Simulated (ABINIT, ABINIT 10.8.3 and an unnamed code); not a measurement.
**ZnSe (Stilleite): one GW calculation in two programs**

Wanted: a cross-check of GW on ZnSe (Stilleite) between programs and kinds of potentials.

Calculated with ABINIT 10.8.3 and the unnamed code; PBE and many-body steps on it, plane waves.

**1. Set-up**

The structure is cubic, space group F-43m (No. 216). Conventional cell: a = 5.668 Å, b = 5.668 Å, c = 5.668 Å, α = 90.00°, β = 90.00°, γ = 90.00°. Zn has 4 Se at 2.45 Å nearest. Nearest to Se lie 4 Zn at 2.45 Å. Farther neighbours and most contacts between anions are not listed.

The cell and positions come from the Crystallography Open Database and are kept as given unless a step says otherwise.

**2. Empty states on the mesh, 4×4×4 mesh, 129 bands**

This step: ABINIT 10.8.3; DFT, PBE, plane waves, norm-conserving pseudopotentials.

The sums over transitions need many empty states on a uniform mesh; this step solves for them.

The input, run.abi:

```
acell 3*1.0 Angstrom
rprim 
  -0.000000000000 2.833800000000 2.833800000000
  2.833800000000 -0.000000000000 2.833800000000
  2.833800000000 2.833800000000 0.000000000000
ntypat 2
znucl 30 34
natom 2
typat 1 2
xred 
  0.000000000000 0.000000000000 0.000000000000
  0.250000000000 0.250000000000 0.250000000000
pp_dirpath "pseudos"
pseudos "Zn.upf, Se.upf"
ecut 39
ngkpt 4 4 4
nshiftk 1
shiftk 0 0 0
kptopt 1
chksymbreak 0
irdden 1
istwfk *1
nband 129
prtvol 0
optdriver 6
gwr_task "HDIAGO"
paral_kgb 0
occopt 1
indata_prefix "in"
outdata_prefix "out"
tmpdata_prefix "tmp"
```

The run is started by

```bash
OMP_NUM_THREADS=1 mpirun -n 4 abinit run.abi > log
```

Numbers of over 12 decimals in the logs are rounded to 6 here.

Output:

```text
.Version 10.8.3 of ABINIT. v10.8.2 released Aug 2026.

 Symmetries : space group F-4 3 m (#216); Bravais cF (face-center cubic)
[... echo of the input left out ...]
== DATASET  1 ==================================================================
-   mpi_nproc: 4, omp_nthreads: 1 (-1 if OMP is not activated)

--- !DatasetInfo
iteration_state: {dtset: 1, }
dimensions: {natom: 2, nkpt: 8, mband: 129, nsppol: 1, nspinor: 1, nspden: 1, mpw: 3591, }
cutoff_energies: {ecut:  39.0, pawecutdg:  -1.0, }
[...]
Direct band gap semiconductor
 Fundamental gap:     1.288 (eV)
   VBM:     3.405 (eV) at k: [ 0.0000E+00,  0.0000E+00,  0.0000E+00]
   CBM:     4.693 (eV) at k: [ 0.0000E+00,  0.0000E+00,  0.0000E+00]
 Direct gap:         1.288 (eV) at k: [ 0.0000E+00,  0.0000E+00,  0.0000E+00]

== END DATASET(S) ==============================================================
================================================================================

 -outvars: echo values of variables after computation  --------
           etotal      0.0000000000E+00
            nband         129
             nkpt           8
          spgroup         216
 [... the other variables as echoed above ...]

 Calculation completed.
```

Hardware: 4 MPI ranks of Arm Neoverse N1, shared host.

This step gave:

- gap: 1.288 eV
- k of the valence top: 0, 0, 0
- k of the conduction bottom: 0, 0, 0
- least direct gap: 1.288 eV
- k points computed: 8
- lowest point of the top converged band, above the valence top: 88.1516 eV

On this mesh the gap is 1.288 eV.

The density comes from a self-consistent run that is not shown.

**3. Screening, 4×4×4 mesh, 60 bands, screening to 114.3 eV**

The RPA dielectric matrix is built and inverted for each q.

This step: RPA screening on PBE, plane waves, norm-conserving pseudopotentials.

Changes to run.abi since step 2:

```diff
@@ -20,10 +20,11 @@
 chksymbreak 0
-irdden 1
 istwfk *1
-nband 129
-prtvol 0
-optdriver 6
-gwr_task "HDIAGO"
-paral_kgb 0
 occopt 1
+irdwfk 1
+optdriver 3
+nband 60
+ecuteps 4.2
+inclvkb 2
+awtr 1
+symchi 1
 indata_prefix "in"
```

Output:

```text
.Version 10.8.3 of ABINIT. v10.8.2 released Aug 2026.

 Symmetries : space group F-4 3 m (#216); Bravais cF (face-center cubic)
[... echo of the input left out ...]
== DATASET  1 ==================================================================
-   mpi_nproc: 4, omp_nthreads: 1 (-1 if OMP is not activated)

--- !DatasetInfo
iteration_state: {dtset: 1, }
dimensions: {natom: 2, nkpt: 8, mband: 60, nsppol: 1, nspinor: 1, nspden: 1, mpw: 3591, }
cutoff_energies: {ecut:  39.0, pawecutdg:  -1.0, }
electrons: {nelect:   3.60000000E+01, charge:   0.00000000E+00, occopt:   1.00000000E+00, tsmear:   1.00000000E-02, }

 SCREENING: Calculation of the susceptibility and dielectric matrices

 Based on a program developped by R.W. Godby, V. Olevano, G. Onida, and L. Reining.
 Incorporated in ABINIT by V. Olevano, G.-M. Rignanese, and M. Torrent.
.Using double precision arithmetic ; gwpc =  8

[... cell and pseudopotentials left out ...]
--------------------------------------------------------------------------------

 ==== K-mesh for the wavefunctions ====
 Number of points in the irreducible wedge :     8
[... list of points left out ...]
 Together with 24 symmetry operations and time-reversal symmetry
 yields    64 points in the full Brillouin Zone.

 ==== Q-mesh for the screening function ====
 Number of points in the irreducible wedge :     8
[... list of points left out ...]
 Together with 24 symmetry operations and time-reversal symmetry
 yields    64 points in the full Brillouin Zone.

 setmesh: FFT mesh size selected  =    30x   30x   30
          total number of points  =        27000

 vcoul_init : cutoff-mode = AUXILIARY_FUNCTION
 q-points for optical limit:   1
     1)      0.000010    0.000020    0.000030

- screening: taking advantage of time-reversal symmetry
- Maximum band index for partially occupied states nbvw = 18
- Remaining bands to be divided among processors   nbcw = 42
- Number of bands treated by each node ~10

 Number of electrons calculated from density =   36.0000; Expected =   36.0000
 average of density, n =  0.117211
 r_s =    1.2676
 omega_plasma =   33.0248 [eV]

 calculating chi0 at frequencies [eV] :
  1    0.000000E+00    0.000000E+00
  2    0.000000E+00    3.302477E+01

--------------------------------------------------------------------------------
  q-point number  1        q = ( 0.000000, 0.000000, 0.000000) [r.l.u.]
--------------------------------------------------------------------------------
[... chi0 elements left out ...]
 For q-point:  0.000010 0.000020 0.000030
  dielectric constant =  13.9607
  dielectric constant without local fields =  14.9650

  Average fulfillment of the sum rule on Im[epsilon] for q-point    1 :     29.33  [%]
[... wings left out ...]
  q-point number  2        q = ( 0.250000, 0.000000, 0.000000) [r.l.u.]
--------------------------------------------------------------------------------
[... chi0 elements left out ...]
  Average fulfillment of the sum rule on Im[epsilon] for q-point    2 :     37.31  [%]

 [... 6 further q-points ...]
```

Hardware: 4 MPI ranks.

Numbers from this step:

| Item | Value |
| --- | --- |
| ε∞ with local fields, on this mesh, along the program's q direction | 13.96 |
| the same without local fields | 14.96 |
| plasma frequency | 33.02 eV |
| plane waves in the screening matrix | 137 |

Local fields lower ε∞ by 7 %. On a Γ-centred mesh this coarse the value itself is usually too large, while a short band sum pulls it down.

**4. ABINIT, norm-conserving, Godby-Needs plasmon pole**

The self-energy is evaluated for the states that the input lists, and the levels follow from it, in one-shot runs by the linearised quasiparticle equation.

This step: G0W0 on PBE, plane waves, norm-conserving pseudopotentials.

Changes to run.abi since step 3:

```diff
@@ -23,8 +23,15 @@
 irdwfk 1
-optdriver 3
+optdriver 4
 nband 60
+gwcalctyp 0
+ecutsigx 39
+symsigma 1
+nkptgw 1
+kptgw 
+  0.0000000000 0.0000000000 0.0000000000
+bdgw 
+  16 22
 ecuteps 4.2
-inclvkb 2
-awtr 1
-symchi 1
+irdscr 1
+ppmodel 1
 indata_prefix "in"
```

Output:

```text
.Version 10.8.3 of ABINIT. v10.8.2 released Aug 2026.

 Symmetries : space group F-4 3 m (#216); Bravais cF (face-center cubic)
[... echo of the input left out ...]
== DATASET  1 ==================================================================
-   mpi_nproc: 4, omp_nthreads: 1 (-1 if OMP is not activated)

--- !DatasetInfo
iteration_state: {dtset: 1, }
dimensions: {natom: 2, nkpt: 8, mband: 60, nsppol: 1, nspinor: 1, nspden: 1, mpw: 3591, }
cutoff_energies: {ecut:  39.0, pawecutdg:  -1.0, }
electrons: {nelect:   3.60000000E+01, charge:   0.00000000E+00, occopt:   1.00000000E+00, tsmear:   1.00000000E-02, }

 SIGMA: Calculation of the GW corrections

 Based on a program developped by R.W. Godby, V. Olevano, G. Onida, and L. Reining.
 Incorporated in ABINIT by V. Olevano, G.-M. Rignanese, and M. Torrent.
.Using double precision arithmetic ; gwpc =  8

[... cell and pseudopotentials left out ...]
--------------------------------------------------------------------------------

 ==== K-mesh for the wavefunctions ====
 Number of points in the irreducible wedge :     8
[... list of points left out ...]
 Together with 24 symmetry operations and time-reversal symmetry
 yields    64 points in the full Brillouin Zone.

 ==== Q-mesh for screening function ====
 Number of points in the irreducible wedge :     8
[... list of points left out ...]
 Together with 24 symmetry operations and time-reversal symmetry
 yields    64 points in the full Brillouin Zone.

 vcoul_init : cutoff-mode = AUXILIARY_FUNCTION
 q-points for optical limit:   1
     1)      0.000010    0.000020    0.000030
 setmesh: FFT mesh size selected  =    45x   45x   45
          total number of points  =        91125

 Number of electrons calculated from density =   36.0000; Expected =   36.0000
 average of density, n =  0.117211
 r_s =    1.2676
 omega_plasma =   33.0248 [eV]

 === KS Band Gaps ===
  >>>> For spin  1
   Minimum direct gap =   1.2881 [eV], located at k-point      :   0.0000  0.0000  0.0000
   Fundamental gap    =   1.2881 [eV], Top of valence bands at :   0.0000  0.0000  0.0000
                                       Bottom of conduction at :   0.0000  0.0000  0.0000
 SIGMA fundamental parameters:
 PLASMON POLE MODEL  1
 number of plane-waves for SigmaX                 3527
 number of plane-waves for SigmaC and W            137
 number of plane-waves for wavefunctions          3527
 number of bands                                    60
 number of independent spin polarizations            1
 number of spinorial components                      1
 number of k-points in IBZ                           8
 number of q-points in IBZ                           8
 number of symmetry operations                      24
 number of k-points in BZ                           64
 number of q-points in BZ                           64
 number of frequencies for dSigma/dE                 9
 frequency step for dSigma/dE [eV]                0.25
 number of omega for Sigma on real axis              0
 max omega for Sigma on real axis  [eV]           0.00
 zcut for avoiding poles [eV]                     0.10

 EPSILON^-1 parameters (SCR file):
 dimension of the eps^-1 matrix on file            137
 dimension of the eps^-1 matrix used               137
 number of plane-waves for wavefunctions          3527
 number of bands                                    60
 number of q-points in IBZ                           8
 number of frequencies                               2
 number of real frequencies                          1
 number of imag frequencies                          1

 matrix elements of self-energy operator (all in [eV])

 Perturbative Calculation

--- !SelfEnergy_ee
iteration_state: {dtset: 1, }
kpoint     : [   0.000,    0.000,    0.000, ]
spin       : 1
KS_gap     :    1.288
QP_gap     :    2.572
Delta_QP_KS:    1.284
data: !SigmaeeData |
     Band     E0 <VxcDFT>   SigX SigC(E0)      Z dSigC/dE  Sig(E)    E-E0       E
       16   3.405 -16.589 -20.446   2.597   0.797  -0.254 -17.594  -1.005   2.400
       17   3.405 -16.589 -20.446   2.597   0.797  -0.254 -17.594  -1.005   2.400
       18   3.405 -16.589 -20.446   2.597   0.797  -0.254 -17.594  -1.005   2.400
       19   4.693 -12.624  -8.875  -3.407   0.815  -0.228 -12.345   0.279   4.972
       20   9.220 -10.891  -5.994  -4.040   0.812  -0.232 -10.195   0.695   9.915
       21   9.220 -10.891  -5.994  -4.040   0.812  -0.232 -10.195   0.695   9.915
       22   9.220 -10.891  -5.994  -4.040   0.812  -0.232 -10.195   0.695   9.915

== END DATASET(S) ==============================================================
================================================================================

 -outvars: echo values of variables after computation  --------
           etotal      0.0000000000E+00
            nband          60
             nkpt           8
          spgroup         216
 [... the other variables as echoed above ...]

 Calculation completed.
```

This step gave:

```
G0W0 gap on the points computed              : 2.572 eV
starting gap on the mesh                     : 1.288 eV
k of the valence top                         : 0, 0, 0
k of the conduction bottom                   : 0, 0, 0
Z at the valence top                         : 0.797
Z at the conduction bottom                   : 0.815
least direct G0W0 gap on the computed points : 2.572 eV
```

The gap on the mesh goes from 1.29 eV to 2.57 eV, a correction of +1.28 eV.

**5. The unnamed code, norm-conserving, Godby-Needs plasmon pole**

This step: unnamed code; G0W0 on PBE, plane waves, norm-conserving pseudopotentials.

G0W0 replaces the xc potential by the self-energy, built once from these orbitals. Only a window of levels is corrected, while the sums run over the empty bands that the input names.

The input, input.yaml:

```yaml
crystal:
  lattice:
    - [0.0, 2.8338, 2.8338]
    - [2.8338, 0.0, 2.8338]
    - [2.8338, 2.8338, 0.0]
  atoms:
    - { symbol: Zn, position: [0.0, 0.0, 0.0] }
    - { symbol: Se, position: [0.25, 0.25, 0.25] }
kpoints:
  mp_grid: { grid: [4, 4, 4] }
hamiltonian:
  xc: pbe
  pseudopotentials: { kind: nc, accuracy: standard }
scf:
  occupations: { method: fixed }
gw:
  n_empty_bands: 42
  ecut_chi: 114.29
  qp_bands: [v2, c2]
  qp_kpoints: [[0.0, 0.0, 0.0]]
  screening: { model: godby_needs }
  pair_densities: pseudo
  plasmon_pole_fit_frequency: 33.0248
basis:
  ecutwfc: 1061.24
```

The run is started by

```bash
dft run input.yaml --threads 4 --pin off --max-ram 5529MiB --backend cpu --events-out ev --progress --plain --runs-dir out
```

Output:

```text
Warning: basis.ecutwfc = 1061.24 eV is below the records' recommended 1170.089609 eV, and the density's cutoff is lower with it unless basis.ecutrho_ratio is high enough to keep the records' density cutoff: compare with a run at a higher cutoff
Engine: dft, aarch64-unknown-linux-gnu
Pseudopotentials: kind: nc
Pseudopotential: Zn, nc, valence charge 20, recommended cutoff 1142.878222 eV (normal), Zn.nc.paw (PseudoDojo's, or run here from an input of PseudoDojo's; its table is named by hamiltonian.pseudopotentials.accuracy)
Pseudopotential: Se, nc, valence charge 16, recommended cutoff 1170.089609 eV (normal), Se.nc.paw (PseudoDojo's, or run here from an input of PseudoDojo's; its table is named by hamiltonian.pseudopotentials.accuracy)
Functional definition: PBE
  parameter kappa = 0.804
  parameter beta = 0.066725
  exchange = pbe_x(kappa = kappa, mu = beta*pi^2/3)
  correlation = pbe_c(beta = beta)
Crystal: 2 atoms, lattice volume = 45.513 Å³
Basis set: ecut = 1061.24 eV, 3527 PW (Γ)
Bands: 22, of which v1, the nominal top of the filled ones, is band 18 counted from 1 (17 counted from 0)
Symmetry: 24 space group operations
Space group: F-43m (ITA 216), of the structure as read, at distance tolerance 3.6e-5 Å
k-points: 8 of 64 (time reversal used)
Non-local potential: Zn, projectors of the file, l = 0: 2, l = 1: 2, l = 2: 2
Non-local potential: Se, projectors of the file, l = 0: 2, l = 1: 2, l = 2: 2
Initial density: superposition of atomic densities (chi_scale 0.1, normalization cell, long waves kept (reshape's long-wave potential 0.00 eV rms))
Initial wavefunctions: pseudopotential atomic-orbital guess
Functional: x = pbe(κ = 0.804, μ = 0.219515), c = pbe(β = 0.066725)
SCF iter   1: F=—  HF=-8989.831591 eV  |F-HF|=—  |Δ(HF+E_count)|=         —  Δρ=9.38e-2  dr2=3.06e0  ethr=3.10e-3  ⟨swp⟩=4.8  Hψ=694  notcnv=0  defer=12
preconditioner: auto → none  [insulator: Δε(μ)=0.871 eV  Ē_g=13.164 eV  n_scr=14 (ndim 8)  ℏωp=23.4 eV  f_vac=0.130  ε∞_Penn≈4.1]
SCF iter   2: F=—  HF=-8988.777051 eV  |F-HF|=—  |Δ(HF+E_count)|=    1.05e0  Δρ=3.19e-2  dr2=3.15e-1  ethr=3.10e-3  ⟨swp⟩=3.2  Hψ=454  notcnv=0  defer=9
SCF iter   3: F=—  HF=-8988.684246 eV  |F-HF|=—  |Δ(HF+E_count)|=   9.28e-2  Δρ=1.09e-2  dr2=2.55e-2  ethr=8.74e-4  ⟨swp⟩=3.0  Hψ=313  notcnv=0  defer=12
SCF iter   4: F=—  HF=-8988.680889 eV  |F-HF|=—  |Δ(HF+E_count)|=   3.36e-3  Δρ=3.23e-3  dr2=2.20e-3  ethr=7.08e-5  ⟨swp⟩=2.8  Hψ=362  notcnv=0  defer=12
SCF iter   5: F=—  HF=-8988.680196 eV  |F-HF|=—  |Δ(HF+E_count)|=   6.93e-4  Δρ=7.78e-4  dr2=8.84e-5  ethr=6.12e-6  ⟨swp⟩=2.9  Hψ=340  notcnv=0  defer=12
SCF iter   6: F=—  HF=-8988.680187 eV  |F-HF|=—  |Δ(HF+E_count)|=   8.51e-6  Δρ=1.67e-4  dr2=7.45e-6  ethr=2.46e-7  ⟨swp⟩=2.2  Hψ=323  notcnv=0  defer=12
SCF iter   7: F=—  HF=-8988.680186 eV  |F-HF|=—  |Δ(HF+E_count)|=   1.84e-6  Δρ=3.42e-5  dr2=3.32e-7  ethr=2.07e-8  ⟨swp⟩=2.0  Hψ=220  notcnv=0  defer=12
SCF iter   8: F=-8988.680186 eV  HF=-8988.680186 eV  |F-HF|=1.62e-10  |Δ(HF+E_count)|=   3.86e-8  Δρ=1.71e-6  dr2=9.76e-10  ethr=2.78e-10  ⟨swp⟩=6.4  Hψ=660  notcnv=0
SCF 1 converged in 8 iterations: F = -8988.680186 eV  dr2 = 9.76e-10
NSCF: frozen V_eff on 8 k-points
G₀W₀ screening: q 1/8
[... further progress lines ...]
NSCF: frozen V_eff on 1 k-points
SCF converged after 8 iterations
Free energy (F): -8988.680186 eV
Harris-Foulkes:  -8988.680186 eV  (|F-HF|=1.62e-10)
Internal energy: -8988.680186 eV  (E = F + TS)
E sigma→0 (E₀):  -8988.680186 eV
Fermi energy:    8.412128 eV
--- Per-component energies (eV) ---
  E_band       = -996.128811
  E_kinetic    = 4648.705288
  E_local      = -8539.834625  (includes V_loc(G=0)·N_el)
  E_nonlocal   = -2755.418965
  E_hartree    = 3401.521566
  E_xc         = -1270.875310
  E_vxc        = -1152.625229  (∫ρ·V_xc dr)
  E_ewald      = -4472.778139
  E_smearing   = -0.000000  (= −TS)
  E_closure    = -0.000000  (closes the sum)
  Σ components = -8988.680186   (vs F -8988.680186, Δ=0.00e0)
--- Band table (eV; the first three rows and the last of 8) ---
  k-point 0: bands = [... 14 lower, 2.2094, 8.4121, 8.4121, 8.4121, 9.6896, 14.2073, 14.2073, 14.2073]
  k-point 1: bands = [... 14 lower, 2.2097, 5.3598, 7.9348, 7.9348, 11.1494, 14.8401, 14.8401, 14.9729]
  k-point 2: bands = [... 14 lower, 2.3708, 3.1797, 7.5436, 7.5436, 10.9444, 14.7872, 14.7872, 16.9802]
  k-point 7: bands = [... 14 lower, 2.5123, 3.7189, 5.6470, 5.7479, 13.8867, 13.9575, 15.3693, 16.1205]
--- G₀W₀: ω_p = 33.0248 eV, 64 q-points, 42 empty bands' worth ---
  eigenvalues of the whole cell's RPA ε∞ on this k-mesh (on a slab, of 1 + 4πα/V) = 13.4850, 13.4850, 13.4850; static W/v taken at q = 0 is 0.074157
  GN-PPA: 260268/999523 pairs with Re ω̃² < 0 across q-mesh
  bands read: the sum over 60 bands ends inside a degenerate multiplet in 1 slot, whose members it reads at an even weight; the widest, k=0: bands 60 to 62 (counted from 1) at 1/3 each
    ik  band        ε_KS         Σx   Σc(E_QP)       V_xc       Z   E_QP_lin       E_QP  E_QP is
     0    17      8.4121   -20.5413     2.9358   -16.5638  0.7951     7.3635     7.3704  root
     0    18      8.4121   -20.5413     2.9358   -16.5638  0.7951     7.3635     7.3704  root
     0    19      9.6896    -8.8923    -3.5170   -12.6385  0.8130     9.9191     9.9187  root
     0    20     14.2073    -6.0157    -4.2333   -10.8945  0.8090    14.8558    14.8527  root
```

The job ended after 7.9 s (4 threads; peak memory 0.43 GiB; 28 s of CPU time).

The column dr2 measures how far the density is from self-consistency, as an energy; F and HF (Harris–Foulkes) agree once it is small.

This step gave:

```yaml
g0w0_gap_on_the_points_computed: 2.548 eV
starting_gap_on_the_mesh: 1.277 eV
z_at_the_valence_top: 0.7951
z_at_the_conduction_bottom: 0.8130
k_of_the_valence_top: 0, 0, 0
k_of_the_conduction_bottom: 0, 0, 0
gap_by_the_linearised_equation: 2.556 eV
```

Against G0W0 in ABINIT (4×4×4 mesh, 60 bands, screening to 114.3 eV, Godby-Needs plasmon pole), the gap moves by −0.024 eV.

(Continued in part 2 of 2.)

[Paths, hosts, dates, memory and timing lines, banners, echoed tables and standing remarks are left out of the program output.]

[Logs are printed without paths, hosts, clocks, repeated set-up lines and the standing remarks that a program may print on its own settings, such as how far it seeks lower states.]

[Runs of the session that timed out or met a known fault of the program may be left out.]

[Hosts, paths, dates, database ids (printed as entryN), source tags and the programs' standing remarks are cut or masked in the printed files.]

[G0W0 gaps are taken among the corrected bands and points alone; a level outside them can change the order at an edge.]

[Where the unnamed code stands beside ABINIT at settings called matched, ABINIT's density can come from a denser mesh and the files from another edition; pairs whose starting gaps differed by over 0.03 eV were left out, so agreement reads better than it is.]
